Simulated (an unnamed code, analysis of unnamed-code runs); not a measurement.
# A hop of Cs in CsBr (Pm-3m), charge −1, part 3 of 3

Wanted: path and barrier of a jump of Cs in CsBr (Pm-3m) at charge −1. The case: V_Cs hop (4.4 Å), in a cell of 32 host atoms with 1 Cs taken out.

unnamed code; plane-wave PAW DFT, PBE; nudged elastic band between two relaxed defect structures at fixed charge in a uniform background.

So far, barrier forward (eV): step 4 (nudged elastic band, charge −1) 0.335.

### Step 6. Barrier from single points, HSE06

Analysis of the runs above: barrier from HSE06 single points on the PBE path.

It gives:

```
barrier forward  : 0.3282 eV
barrier backward : 0.3279 eV
end less start   : 3.13e-4 eV
```

This gives 0.328 eV against the band's 0.335 eV.

### Step 7. Band with another choice: one image

One climbing image is the cheapest guess at the top.

This step: plane-wave PAW DFT, PBE; nudged elastic band between two relaxed defect structures at fixed charge in a uniform background.

Contents of qm1.try0/input.yaml:

```yaml
crystal:
  lattice:
    - [0.0, 8.77293624, 8.77293624]
    - [8.77293624, 0.0, 8.77293624]
    - [8.77293624, 8.77293624, 0.0]
  atoms:
    - { symbol: Cs, position: [1.555e-05, 8.968e-05, 0.00029734] }
    - { symbol: Cs, position: [0.25007363, 0.24984271, 0.25028187] }
    - { symbol: Br, position: [0.12450795, 0.12470417, 0.12452516] }
    - { symbol: Br, position: [0.37052566, 0.37077501, 0.37156966] }
    - { symbol: Cs, position: [0.00014724, -0.00012414, 0.50019202] }
    - { symbol: Cs, position: [0.26394454, 0.26360757, 0.73666009] }
    - { symbol: Br, position: [0.12437189, 0.12434491, 0.62670129] }
    - { symbol: Br, position: [0.37104936, 0.3709035, 0.88762585] }
    - { symbol: Cs, position: [0.00013073, 0.49992408, 0.00025337] }
    - { symbol: Cs, position: [0.26345952, 0.73592967, 0.26431285] }
    - { symbol: Br, position: [0.12440755, 0.62645127, 0.12499427] }
    - { symbol: Br, position: [0.37084537, 0.88697492, 0.37122562] }
    - { symbol: Cs, position: [-0.00016061, 0.50002236, 0.50055394] }
    - { symbol: Cs, position: [0.2640767, 0.73610595, 0.73636238] }
    - { symbol: Br, position: [0.11254225, 0.62915505, 0.62965675] }
    - { symbol: Br, position: [0.37316609, 0.8755635, 0.87583087] }
    - { symbol: Cs, position: [0.50003745, -0.00021077, 0.00052151] }
    - { symbol: Cs, position: [0.73561105, 0.26396794, 0.2643735] }
    - { symbol: Br, position: [0.62639417, 0.12447564, 0.12536496] }
    - { symbol: Br, position: [0.88730092, 0.37085132, 0.37097593] }
    - { symbol: Cs, position: [0.49975744, -6.509e-05, 0.50035828] }
    - { symbol: Cs, position: [0.73643442, 0.2638425, 0.73618875] }
    - { symbol: Br, position: [0.62919654, 0.11252825, 0.62942897] }
    - { symbol: Br, position: [0.87544032, 0.37351958, 0.8755264] }
    - { symbol: Cs, position: [0.49996995, 0.50013085, 0.00024322] }
    - { symbol: Cs, position: [0.73651803, 0.73605647, 0.26406819] }
    - { symbol: Br, position: [0.6289029, 0.62916766, 0.11301536] }
    - { symbol: Br, position: [0.87583269, 0.87519111, 0.37379328] }
    - { symbol: Cs, position: [0.74992677, 0.75015067, 0.7504318] }
    - { symbol: Br, position: [0.62900671, 0.62930406, 0.62953806] }
    - { symbol: Br, position: [0.87513137, 0.87588832, 0.87609274] }
total_charge: -1
basis:
  ecutwfc: 420
  xc_grid: 2
hamiltonian:
  xc: pbe
kpoints:
  mp_grid: { grid: [1, 1, 1], shift: [0.25, 0.25, 0.25] }
scf:
  occupations: { method: fixed }
  max_iter: 60
output:
  forces: true
neb:
  images: 1
  f_tol: 0.05
  climbing: true
  initial_path: idpp
  max_iterations: 30
  order_check: false
  final_atoms:
    - { symbol: Cs, position: [-0.0144195, 0.0151776, 0.01424081] }
    - { symbol: Cs, position: [0.25066045, 0.25015711, 0.24913517] }
[... 1 atom line left out ...]
    - { symbol: Br, position: [0.36413913, 0.37878503, 0.37827451] }
[... 1 atom line left out ...]
    - { symbol: Cs, position: [0.25061837, 0.24980166, 0.74933237] }
[... 2 atom lines left out ...]
    - { symbol: Cs, position: [-0.01420371, 0.48496327, 0.01402373] }
    - { symbol: Cs, position: [0.25030389, 0.74989711, 0.24931307] }
[... 7 atom lines left out ...]
    - { symbol: Cs, position: [0.51515365, 0.48520943, 0.48426963] }
[... 1 atom line left out ...]
    - { symbol: Br, position: [0.8792204, 0.37895331, 0.3779186] }
    - { symbol: Cs, position: [0.51526864, 0.01492631, 0.48439153] }
    - { symbol: Cs, position: [0.75057613, 0.25009737, 0.74902406] }
    - { symbol: Br, position: [0.62178417, 0.12110351, 0.63560544] }
[... 1 atom line left out ...]
    - { symbol: Cs, position: [0.51566902, 0.48520591, 0.01394454] }
    - { symbol: Cs, position: [0.75074321, 0.74984748, 0.24930349] }
    - { symbol: Br, position: [0.62163583, 0.63634437, 0.12039719] }
[... 3 atom lines left out ...]
    - { symbol: Br, position: [0.87638891, 0.87495918, 0.87399919] }
```

Started as:

```
dft run input.yaml --threads 4 --pin off --max-ram 7536MiB --backend cpu --events-out ev --progress --plain --runs-dir out
```

Numbers of over 12 decimals in the logs are rounded to 6 here.

Log:

```text
[...]
NEB image 0
Crystal: 31 atoms, lattice volume = 1350.408 Å³
Basis set: ecut = 420 eV, 26469 PW (Γ), exchange–correlation on 180×180×180 points (8 copies of the dense FFT grid, shifted against one another)
Bands: 155, of which v1, the nominal top of the filled ones, is band 124 counted from 1 (123 counted from 0)
Symmetry: 1 space group operations
k-points: 1
[...]
SCF iter   1: F=—  HF=-129642.597839 eV  |F-HF|=—  |Δ(HF+E_count)|=         —  Δρ=1.58e-3  dr2=7.35e-2  ethr=1.77e-3  ⟨swp⟩=11.0  Hψ=555  notcnv=0  defer=29
[...]
SCF iter   7: F=-129642.566598 eV  HF=-129642.566598 eV  |F-HF|=1.68e-8  |Δ(HF+E_count)|=   7.19e-8  Δρ=6.53e-7  dr2=1.35e-8  ethr=4.03e-11  ⟨swp⟩=4.0  Hψ=531  notcnv=0
SCF 1 converged in 7 iterations: F = -129642.566598 eV  dr2 = 1.35e-8
[...]
NEB image 2
[...]
SCF 2 converged in 7 iterations: F = -129642.567195 eV  dr2 = 3.22e-8
[...]
NEB end point (image 0): max|allowed force component| = 1.381e-2 eV/Å (the criterion of neb.relax_end_points is 1.000e-2)
NEB end point (image 2): max|allowed force component| = 6.809e-3 eV/Å (the criterion of neb.relax_end_points is 1.000e-2)
NEB image 1
[...]
SCF 3 converged in 7 iterations: F = -129641.873091 eV  dr2 = 3.26e-8
NEB iter   1: max|band force component| = 9.546e-1 eV/Å  barrier→ = 0.6935 eV  barrier← = 0.6941 eV  Δτ_max = 0.1730 Å  (21 SCF iters)
[...]
image     s (Å)  Δ vs image 0  max|band force component| (eV/Å)
      0    0.0000      0.000000                                 —
  *   1    2.0104      0.335806                          1.393e-2
      2    4.0093     -0.000598                                 —
  climbing-image geometry (image 1):
  cell:  # Å, volume = 1350.4077 Å³
    - [0.0, 8.77293624, 8.77293624]
    - [8.77293624, 0.0, 8.77293624]
    - [8.77293624, 8.77293624, 0.0]
  atoms:
    - { symbol: Cs, position: [-0.009442, 0.009885, 0.009789] }
    - { symbol: Cs, position: [0.253436, 0.246746, 0.246265] }
    - { symbol: Br, position: [0.130227, 0.123844, 0.123542] }
    - { symbol: Br, position: [0.352487, 0.374954, 0.374798] }
    - { symbol: Cs, position: [-0.001082, 0.001216, 0.494256] }
    - { symbol: Cs, position: [0.251980, 0.255803, 0.747802] }
    - { symbol: Br, position: [0.125136, 0.122557, 0.627211] }
    - { symbol: Br, position: [0.374016, 0.372135, 0.880021] }
    - { symbol: Cs, position: [-0.001339, 0.494476, 0.001085] }
    - { symbol: Cs, position: [0.252113, 0.747772, 0.255731] }
    - { symbol: Br, position: [0.125220, 0.627511, 0.122374] }
    - { symbol: Br, position: [0.373856, 0.880376, 0.371971] }
    - { symbol: Cs, position: [-0.003101, 0.503502, 0.503195] }
    - { symbol: Cs, position: [0.260334, 0.740178, 0.740159] }
    - { symbol: Br, position: [0.119314, 0.626725, 0.626577] }
    - { symbol: Br, position: [0.372435, 0.875045, 0.874907] }
[...]
- { symbol: Cs, position: [0.744613, 0.255365, 0.748601] }
[...]
- { symbol: Cs, position: [0.506227, 0.493930, 0.001951] }
    - { symbol: Cs, position: [0.744619, 0.748763, 0.255108] }
    - { symbol: Br, position: [0.624944, 0.647891, 0.101762] }
    - { symbol: Br, position: [0.876560, 0.869806, 0.377551] }
    - { symbol: Cs, position: [0.752956, 0.747128, 0.746870] }
    - { symbol: Br, position: [0.628107, 0.626300, 0.626127] }
    - { symbol: Br, position: [0.877424, 0.875193, 0.874966] }
[key lines of the parts left out:]
SCF converged after 5 iterations
Free energy (F): -129642.230792 eV
Fermi energy:    2.247795 eV
```

Run time: 61 s. Hardware: 4 threads of Arm Neoverse V2, shared host; peak memory 1.7 GiB.

The run converged with other settings, drawn as a test and not checked for convergence; the results below rest on the first set.

What was changed: one image.

Its highest image lies 0.34 eV above the start; the sound band gave 0.34 eV.

Here the change did no harm: 0.336 eV against the band's 0.335 eV.

### Step 8. What came out

| Quantity | Value |
| --- | --- |
| barrier forward | 0.34 eV |
| barrier backward | 0.34 eV |
| end less start | 0.00 eV |
| hop length | 3.87 Å |
| band iterations, as the log counts them | 4 |
| barrier from single points, HSE06 | 0.33 eV |

The top of the band lies 0.34 eV above the start and 0.34 eV above the end, which are alike in energy and neighbours. With an assumed prefactor of 1e13 per second it gives one hop a second along this one path at about 130 K; whether such hops link up through the crystal wasn't checked. At the top Cs18 stands 3.39 Å from its nearest Br, 0.33 Å closer than at the start. Across functionals on this path (PBE 0.335 and HSE06 0.328 eV) the forward values spread by 0.007 eV. The order of the top as a saddle was not checked for all atoms, so a bent path could be lower. No image-charge correction is applied; it largely cancels along a path if the charge stays localised alike. Limits: one k-point off the zone centre stands for the whole zone; spin–orbit coupling, which can matter with heavy atoms, is left out.

[Logs are printed without paths, hosts, clocks, repeated set-up lines and the standing remarks that a program may print on its own settings, such as how far it seeks lower states.]

[Hosts, paths, dates, database ids (printed as entryN), source tags and the programs' standing remarks are cut or masked in the printed files.]
